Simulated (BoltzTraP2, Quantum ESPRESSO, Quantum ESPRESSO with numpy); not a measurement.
## AlP: polar coupling, polarons and model mobilities

Wanted: Fröhlich constants, polaron energies and a first estimate of mobilities in AlP.

Calculated with Quantum ESPRESSO 7.5; DFT LDA, scalar-relativistic, plane waves, GBRV ultrasoft pseudopotentials.

The database entry behind the starting cell differs from later determinations by our own check (0.1 to 0.3 % short, probably kX units), so it need not match the best structure at ambient conditions.

## (1) The starting structure

The structure is cubic, space group F-43m (No. 216). Conventional cell: a = 5.451 Å, b = 5.451 Å, c = 5.451 Å, α = 90.00°, β = 90.00°, γ = 90.00°. Nearest to Al lie 4 P at 2.36 Å. Nearest to P lie 4 Al at 2.36 Å. Farther neighbours are not listed.

## (2) Ground state

The self-consistent density of the unstrained cell, on which its band runs build.

Contents of scf.in:

```
&control
   calculation = 'scf'
   prefix = 'x'
   outdir = './tmp'
   pseudo_dir = './pseudo'
   tprnfor = .true.
   tstress = .true.
/
&system
   ibrav = 0
   nat = 2
   ntyp = 2
   ecutwfc = 40.0
   ecutrho = 240.0
   occupations = 'fixed'
   nbnd = 6
/
&electrons
   conv_thr = 1.0d-12
   mixing_beta = 0.7
   electron_maxstep = 100
/
ATOMIC_SPECIES
 Al     26.9815  Al.upf
 P      30.9738  P.upf
CELL_PARAMETERS angstrom
     0.000000000    2.725500000    2.725500000
     2.725500000    0.000000000    2.725500000
     2.725500000    2.725500000    0.000000000
ATOMIC_POSITIONS crystal
 Al     0.000000000   0.000000000   0.000000000
 P      0.250000000   0.250000000   0.250000000
K_POINTS automatic
 8 8 8 0 0 0
```

Launch:

```console
> OMP_NUM_THREADS=1 mpirun -n 4 pw.x -nk 4 -in scf.in > scf.out
```

The program printed:

```text
Program PWSCF v.7.5

     This program is part of the open-source Quantum ESPRESSO suite
     for quantum simulation of materials; please cite
         "P. Giannozzi et al., J. Phys.:Condens. Matter 21 395502 (2009);
         "P. Giannozzi et al., J. Phys.:Condens. Matter 29 465901 (2017);
         "P. Giannozzi et al., J. Chem. Phys. 152 154105 (2020);
     in publications or presentations arising from this work. More details at

     Message from routine setup:
[...]
Total force =     0.000000     Total SCF correction =     0.000000

     Computing stress (Cartesian axis) and pressure

          total   stress  (Ry/bohr**3)                   (kbar)     P=       -9.02
[...]
0.00000000  -0.00006130   0.00000000            0.00       -9.02        0.00
   0.00000000   0.00000000  -0.00006130            0.00        0.00       -9.02

     Writing all to output data dir ./tmp/x.save/ :
     XML data file, charge density, pseudopotentials, collected wavefunctions

   JOB DONE.
[key lines of the parts left out:]
!    total energy              =     -22.29324856 Ry
convergence has been achieved in  10 iterations
```

Run time: 2.3 s. Hardware: 4 MPI ranks of Arm Neoverse V2, shared host; peak memory 0.08 GiB.

Numbers from this step:

| Quantity | Value |
| --- | --- |
| free energy | -303.3151 eV |
| energy per atom | -151.6575 eV |
| volume per atom | 20.25 Å³ |
| pressure | -0.9020 GPa |
| gap on the ground-state mesh | 1.434 eV |

At this level the gap is 1.43 eV on the k-mesh of the self-consistent run, which can miss the band edges.

## (3) Curvature at the band edges

Central differences along 13 directions give the curvature at each extremum. Two step lengths are used, which the caption names.

Contents of bands.in:

```
&control
  verbosity = 'high'
   calculation = 'bands'
   prefix = 'x'
   outdir = './tmp'
   pseudo_dir = './pseudo'
/
&system
  nbnd = 12
   ibrav = 0
   nat = 2
   ntyp = 2
   ecutwfc = 40.0
   ecutrho = 240.0
   occupations = 'fixed'
/
&electrons
  diago_full_acc = .true.
  diago_thr_init = 1.0d-9
   conv_thr = 1.0d-12
   mixing_beta = 0.7
   electron_maxstep = 100
/
ATOMIC_SPECIES
 Al     26.9815  Al.upf
 P      30.9738  P.upf
CELL_PARAMETERS angstrom
     0.000000000    2.725500000    2.725500000
     2.725500000    0.000000000    2.725500000
     2.725500000    2.725500000    0.000000000
ATOMIC_POSITIONS crystal
 Al     0.000000000   0.000000000   0.000000000
 P      0.250000000   0.250000000   0.250000000
K_POINTS crystal
 106
   0.000000000 -0.500000000 -0.500000000 1
   0.000000000 -0.482648928 -0.482648928 1
   0.017351072 -0.500000000 -0.482648928 1
   0.017351072 -0.482648928 -0.500000000 1
   0.012269061 -0.487730939 -0.475461879 1
  -0.012269061 -0.487730939 -0.500000000 1
   0.012269061 -0.475461879 -0.487730939 1
  -0.012269061 -0.500000000 -0.487730939 1
      [... 98 more points cut here ...]
```

Launch:

```console
> OMP_NUM_THREADS=1 mpirun -n 4 pw.x -nk 4 -in bands.in > bands.out
```

The program printed:

```text
[banner, memory and clock lines left out]
Program PWSCF v.7.5

     Atomic positions and unit cell read from directory:
     ./tmp/x.save/

     Message from routine setup:
     using ibrav=0 with symmetry is DISCOURAGED, use correct ibrav instead

     G-vector sticks info

     bravais-lattice index     =            0
     lattice parameter (alat)  =       7.2838  a.u.
     unit-cell volume          =     273.2531 (a.u.)^3
     number of atoms/cell      =            2
     number of atomic types    =            2
     number of electrons       =         8.00
[...]
16.6461  16.9490  16.9490  17.6390

          k =-0.7071 0.0245-0.0000 (  1162 PWs)   bands (ev):

    -4.3006  -0.5146   2.7123   2.7150   6.3364   7.2202  15.6769  15.7446
    16.4303  16.8266  17.0868  17.7759

          k =-0.7071-0.0000 0.0245 (  1162 PWs)   bands (ev):

    -4.3006  -0.5146   2.7123   2.7150   6.3364   7.2202  15.6769  15.7446
    16.4303  16.8266  17.0868  17.7759

     [... levels at further points cut ...]
          k = 0.0106-0.0106-0.0106 (  1209 PWs)   bands (ev):

    -6.6890   4.8516   4.8745   4.8745   8.0068   9.3312   9.3346   9.3346
    13.6659  13.6659  14.7975  16.9623

     XML data file, pseudopotentials, collected wavefunctions
```

Run time: 7.8 s. Hardware: 4 MPI ranks; peak memory 0.08 GiB.

This step gave:

- gap: 1.434 eV
- least direct gap at the extrema: 3.111 eV

Principal masses from central differences at 0.008 and 0.03 1/Å; none where several bands meet, where no mass tensor could be fitted or where the gap at the point is too small for a parabola; 0.04 and 0.08 1/Å away from Γ, where the plane-wave count jumps with k. Band extrema:

| band | point | k1 | k2 | k3 | valleys in the zone | degeneracy | E - E_VBM (eV) | direct gap there (eV) | m1 (m_e) | m2 (m_e) | m3 (m_e) | DOS mass of one valley (m_e) | conductivity mass (m_e) | non-parabolicity (1/eV) |
| --- | --- | --- | --- | --- | --- | --- | --- | --- | --- | --- | --- | --- | --- | --- |
| conduction | X | 0 | -0.5 | -0.5 | 3 | 1 | 1.434 | 3.584 | 0.246 | 0.246 | 0.783 | 0.362 | 0.319 | - |
| valence | Γ | 0 | 0 | 0 | 1 | 3 | 0 | 3.111 | - | - | - | - | - | - |

The refined gap is 1.434 eV, within a few meV of the value on the ground-state mesh. The valence top is threefold here, which spin–orbit coupling would split.

## (4) Deformation potentials

Levels of different cells share no zero. Differences between bands need none; single edges are taken against the potential at the nuclei.

This step: DFT LDA, scalar-relativistic, plane waves, GBRV ultrasoft pseudopotentials (Quantum ESPRESSO with numpy post-processing).

This step gave:

| Property | Result |
| --- | --- |
| bulk modulus | 86.7 GPa |
| conduction volume potential | 3.962 eV, from the electrostatic potential at the nuclei |
| valence volume potential | 2.063 eV, from the electrostatic potential at the nuclei |
| C11 | 129.8 GPa |
| C12 | 64.9 GPa |
| C44 | 61.7 GPa |
| shear deformation potential b | -1.593 eV (Bir-Pikus, valence band at Γ) |
| shear deformation potential d | -4.789 eV (Bir-Pikus, valence band at Γ) |
| Ξu of the X valleys | 5.305 eV, Herring-Vogt Xi_u of that conduction valley |
| effective acoustic potentials | 5.45, 6.87 eV, electrons and holes, as the scattering model takes them: the volume part, with a shear part where a uniaxial potential or b and d were obtained; below cubic symmetry the r.m.s. over the strain directions that were run, each counted once |
| volume deformation potential of the gap | 1.9 eV, dE_gap/dlnV |
| pressure coefficient of the gap | -21.9 meV/GPa |

Central differences at +-0.01; hydro per unit volume strain; trig: xy = yz = xz; mean over a degenerate set; potential at the nuclei: smooth potential under a Gaussian of 0.2 Å, mean over atoms; neither reference gives absolute potentials. Deformation, by row:

| strain | band | point | kx (Å⁻¹) | ky (Å⁻¹) | kz (Å⁻¹) | dE/d(strain), from the electrostatic potential at the nuclei (eV) | the same from the deepest semicore band (eV) | lowest branch less the mean (eV) | highest branch less the mean (eV) |
| --- | --- | --- | --- | --- | --- | --- | --- | --- | --- |
| hydro | conduction | X | -1.153 | 0 | 0 | 3.962 | - | - | - |
| hydro | valence | Γ | 0 | 0 | 0 | 2.063 | - | 0 | 0 |
| zz | conduction | X | -1.153 | 0 | 0 | 2.192 | - | - | - |
| zz | conduction | X | 0 | 0 | -1.153 | 7.497 | - | - | - |
| zz | valence | Γ | 0 | 0 | 0 | 2.063 | - | -3.186 | 1.593 |
| trig | conduction | X | -1.153 | 0 | 0 | 0.065 | - | - | - |
| trig | valence | Γ | 0 | 0 | 0 | -0.002 | - | -16.59 | 8.295 |

One per cent more volume, by uniform scaling, moves the gap of 1.43 eV by +19 meV.

## (5) Zone-centre phonons and dielectric response

Polar scattering is set by the two dielectric constants and the longitudinal optical modes, which linear response at the zone centre gives.

This step: DFT LDA, scalar-relativistic, plane waves, GBRV ultrasoft pseudopotentials (Quantum ESPRESSO 7.5).

Contents of ph.in:

```
phonons
&inputph
   prefix = 'x'
   outdir = './tmp'
   fildyn = 'g.dyn'
   tr2_ph = 1.0d-16
   epsil = .true.
/
0.000000000 0.000000000 0.000000000
```

scf.in is that of step 2.

Launch:

```console
> OMP_NUM_THREADS=1 mpirun -n 4 ph.x -nk 4 -in ph.in > ph.out
```

The program printed:

```text
[banner, memory and clock lines left out]
Program PHONON v.7.5

     ./tmp/x.save/

     IMPORTANT: XC functional enforced from input :
     Exchange-correlation= PZ
                           (   1   1   0   0   0   0   0)
     Any further DFT definition will be discarded
     Please, verify this is what you really want

     G-vector sticks info

     Reading collected, re-writing distributed wavefunctions in ./tmp/

     Number and degeneracy of irreps per q-point
       N         xq(1)         xq(2)         xq(3)   N irreps
[...]
freq (    1) =      -0.278083 [THz] =      -9.275841 [cm-1]
     freq (    2) =      -0.278083 [THz] =      -9.275841 [cm-1]
     freq (    3) =      -0.278083 [THz] =      -9.275841 [cm-1]
     freq (    4) =      13.071692 [THz] =     436.024717 [cm-1]
     freq (    5) =      13.071692 [THz] =     436.024717 [cm-1]
     freq (    6) =      13.071692 [THz] =     436.024717 [cm-1]
 **************************************************************************

     Mode symmetry, T_d (-43m)  point group:

     freq (   1-   3) =         -9.3  [cm-1]   --> T_2  G_15 P_4   I+R
     freq (   4-   6) =        436.0  [cm-1]   --> T_2  G_15 P_4   I+R
```

Elapsed: 18 s, on 4 MPI ranks; peak memory 0.28 GiB; 72 s of CPU time.

This step gave:

| Item | Value |
| --- | --- |
| Γ frequencies | -9.28, -9.28, -9.28, 436.0, 436.0, 436.0 cm⁻¹ (negative: imaginary), no sum rule, no LO-TO term |
| Γ symmetry | T_2 G_15 P_4 I+R, T_2 G_15 P_4 I+R, T_2 G_15 P_4 I+R, T_2 G_15 P_4 I+R, T_2 G_15 P_4 I+R, T_2 G_15 P_4 I+R |

ε∞:

```
8.65 0.00 0.00
0.00 8.65 0.00
0.00 0.00 8.65
```

Born charge (rows field, columns displacement), before the sum rule (e), principal values of the symmetric part by kind of site:

| atom | atoms with these values | low | middle | high | mean |
| --- | --- | --- | --- | --- | --- |
| Al1 | 1 | 2.21 | 2.21 | 2.21 | 2.21 |
| P2 | 1 | -2.26 | -2.26 | -2.26 | -2.26 |

In full for Al1:

```
2.21 0.00 0.00
0.00 2.21 0.00
0.00 0.00 2.21
```

Normalised displacements of the dynamical-matrix file; no sum rule. Modes at Γ, with each element's share of the kinetic energy (negative means imaginary):

| mode | frequency (cm⁻¹) | symmetry | Al % | P % |
| --- | --- | --- | --- | --- |
| 1 | -9.3 | T_2 G_15 P_4 I+R | 47 | 53 |
| 2 | -9.3 | T_2 G_15 P_4 I+R | 47 | 53 |
| 3 | -9.3 | T_2 G_15 P_4 I+R | 47 | 53 |
| 4 | 436.0 | T_2 G_15 P_4 I+R | 53 | 47 |
| 5 | 436.0 | T_2 G_15 P_4 I+R | 53 | 47 |
| 6 | 436.0 | T_2 G_15 P_4 I+R | 53 | 47 |

Displacements in mode 4 (436.0 cm⁻¹), the largest set to 1:
```
Al1 -0.05 -1.00  0.53
P2   0.05  0.87 -0.46
```

The three lowest modes stand at up to 9 cm⁻¹ in size, where pure translations would give zero. The sum of the Born charges reaches 0.05 e in its largest component instead of zero, a small numerical miss.

## (6) dynmat.x

The dynamical matrix is diagonalised with the sum rule, and the modes' dipoles give the ionic part of the static constant.

Contents of dynmat.in:

```
&input
   fildyn = 'g.dyn'
   asr = 'simple'
   fileig = 'dynmat.eig'
   lperm = .true.
/
```

Launch:

```console
> dynmat.x -in dynmat.in > dynmat.out
```

The program printed:

```text
[banner, memory and clock lines left out]
Program DYNMAT v.7.5

     Reading Dynamical Matrix from file g.dyn
     ...Force constants read
     ...epsilon and Z* read
     A direction for q was not specified:TO-LO splitting will be absent

     Polarizability (A^3 units)
     multiply by 0.281810 for Clausius-Mossotti correction
        24.635617    0.000000    0.000000
         0.000000   24.635617    0.000000
         0.000000    0.000000   24.635617

     IR activities are in (D/A)^2/amu units

# mode   [cm-1]    [THz]      IR
    1     -0.00   -0.0000    0.0000
    2     -0.00   -0.0000    0.0000
    3     -0.00   -0.0000    0.0000
    4    436.12   13.0746    7.9640
    5    436.12   13.0746    7.9640
    6    436.12   13.0746    7.9640

Electronic dielectric permittivity tensor (relative, adimensional)
[...]
... with zone-center polar mode contributions
[...]
0.000000   10.850959    0.000000
         0.000000    0.000000   10.850959
```

Elapsed: 0.47 s, on 1 thread; peak memory 0.28 GiB.

Numbers from this step:

| Property | Result |
| --- | --- |
| frequencies | 0, 0, 0, 436.1, 436.1, 436.1 cm⁻¹ |

Unit eigenvectors of the mass-weighted matrix after the sum rule; no LO-TO term. Modes at Γ, with each element's share of the kinetic energy:

| mode | frequency (cm⁻¹) | symmetry | Al % | P % |
| --- | --- | --- | --- | --- |
| 1 | 0.0 | T_2 G_15 P_4 I+R | 47 | 53 |
| 2 | 0.0 | T_2 G_15 P_4 I+R | 47 | 53 |
| 3 | 0.0 | T_2 G_15 P_4 I+R | 47 | 53 |
| 4 | 436.1 | T_2 G_15 P_4 I+R | 53 | 47 |
| 5 | 436.1 | T_2 G_15 P_4 I+R | 53 | 47 |
| 6 | 436.1 | T_2 G_15 P_4 I+R | 53 | 47 |

Each mode apart, no LO-TO term. Infrared lines, with heights relative to the strongest:

| position (cm⁻¹) | lines merged | label | IR intensity, relative |
| --- | --- | --- | --- |
| 436 | 3 | T_2 G_15 P_4 I+R | 100 |

ε₀ (ions relaxed, fixed cell):

```
10.85  0.00  0.00
 0.00 10.85  0.00
 0.00  0.00 10.85
```

The highest mode in this list at Γ, 436.1 cm⁻¹, has its largest share on Al (53 % of the kinetic energy). The strongest infrared line lies at 436 cm⁻¹ (T_2 G_15 P_4 I+R).

## (7) Zone-centre modes with the field of longitudinal waves

Contents of dynmat.in:

```
&input
   fildyn = 'g.dyn'
   asr = 'simple'
   fileig = 'dynmat.eig'
   q(1) = 1.0
   q(2) = 0.0
   q(3) = 0.0
/
```

Launch:

```console
> dynmat.x -in dynmat.in > dynmat.out
```

The program printed:

```text
[banner, memory and clock lines left out]
Program DYNMAT v.7.5

     Reading Dynamical Matrix from file g.dyn
     ...Force constants read
     ...epsilon and Z* read

     Polarizability (A^3 units)
     multiply by 0.281810 for Clausius-Mossotti correction
        24.635617    0.000000    0.000000
         0.000000   24.635617    0.000000
         0.000000    0.000000   24.635617

     IR activities are in (D/A)^2/amu units

# mode   [cm-1]    [THz]      IR
    1     -0.00   -0.0000    0.0000
    2     -0.00   -0.0000    0.0000
    3      0.00    0.0000    0.0000
    4    436.12   13.0746    7.9640
    5    436.12   13.0746    7.9640
    6    488.59   14.6476    7.9640
```

The job ended after 0.47 s (1 thread; peak memory 0.28 GiB).

Numbers from this step:

```
frequencies : 0, 0, 0, 436.1, 436.1, 488.6 cm⁻¹
```

[end of part 1 of 2]

[Launcher and loader lines and one remark on files are left out of these logs.]

[Logs are printed without paths, hosts, clocks, repeated set-up lines and the standing remarks that a program may print on its own settings, such as how far it seeks lower states.]

[Hosts, paths, dates, database ids (printed as entryN), source tags and the programs' standing remarks are cut or masked in the printed files.]
